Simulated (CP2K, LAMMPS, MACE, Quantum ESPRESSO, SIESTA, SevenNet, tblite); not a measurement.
# Bulk modulus two ways: amorphous P2O5 (63 atoms), SevenNet 0

The cell holds 63 atoms (18 P and 45 O). Recipe: 63 atoms (18 P, 45 O) placed at random at 2.37 g/cm³, melted at 5000 K for 10 ps at fixed volume with the Morse and Coulomb pair potential with partial charges (Pedone, Malavasi, Menziani, Cormack and Segre, J. Phys. Chem. B 110, 11780 (2006)). Quenched from 5000 K to 300 K at 10 K/ps and fixed volume, held 10 ps at zero pressure. Then the atoms were relaxed with MACE MPA-0 medium in the fixed cell.

Calculated with SevenNet 0: SevenNet 0, trained on PBE(+U) plane-wave data, no dispersion term. The cell is scaled evenly by ±3 % in volume, and MACE MPA-0 medium relaxes the atoms at each volume before the single point.

| volume (Å³/atom) | energy less the middle row's (meV/atom) | pressure (GPa) |
| --- | --- | --- |
| 13.281 | 0.804 | 0.929 |
| 13.692 | 0.000 | -0.343 |
| 14.103 | 1.620 | -1.317 |

Task: Find the bulk modulus at the middle volume from the pressures and from the energies, and check the printed pressure against the slope of the energy (1 meV/Å³ = 0.16022 GPa).

**Working.**

The step is h = 0.4108 Å³. From pressures: B = −V dP/dV = 13.692 × (0.929 − (-1.317)) / (2 × 0.4108) = 37.4 GPa.

From energies: B = V d²E/dV² = 13.692 × (0.804 + (1.620)) / 0.4108² = 196.7 meV/Å³ = 31.5 GPa.

Slope: P = −dE/dV = −(1.620 − (0.804)) / (2 × 0.4108) = -0.994 meV/Å³ = -0.16 GPa, against -0.34 GPa printed.

The modulus from energies lies 16 % under that from pressures.

A central difference over ±3 % overstates P by about B(1 + B′)(0.03)²/6, some 0.03 GPa for B′ = 4, which is small against the gap found. The atoms follow MACE MPA-0 medium, so this level's forces do work along the path, which enters the energies but not the printed pressures.

Limits: three points, a static cell at zero temperature, the cell shape held.

Wall times in the study that this comes from, which may hold more runs than are used here (P2O5, 63 atoms), on shared hosts:

| program | run | hardware | runs | wall time |
| --- | --- | --- | --- | --- |
| LAMMPS | preparing the cell | 1 thread of Arm Neoverse V1 | 1 | 91 s |

[Hosts, paths, dates, database ids (printed as entryN), source tags and the programs' standing remarks are cut or masked in the printed files.]

[This study's Quantum ESPRESSO runs used version 7.5.]
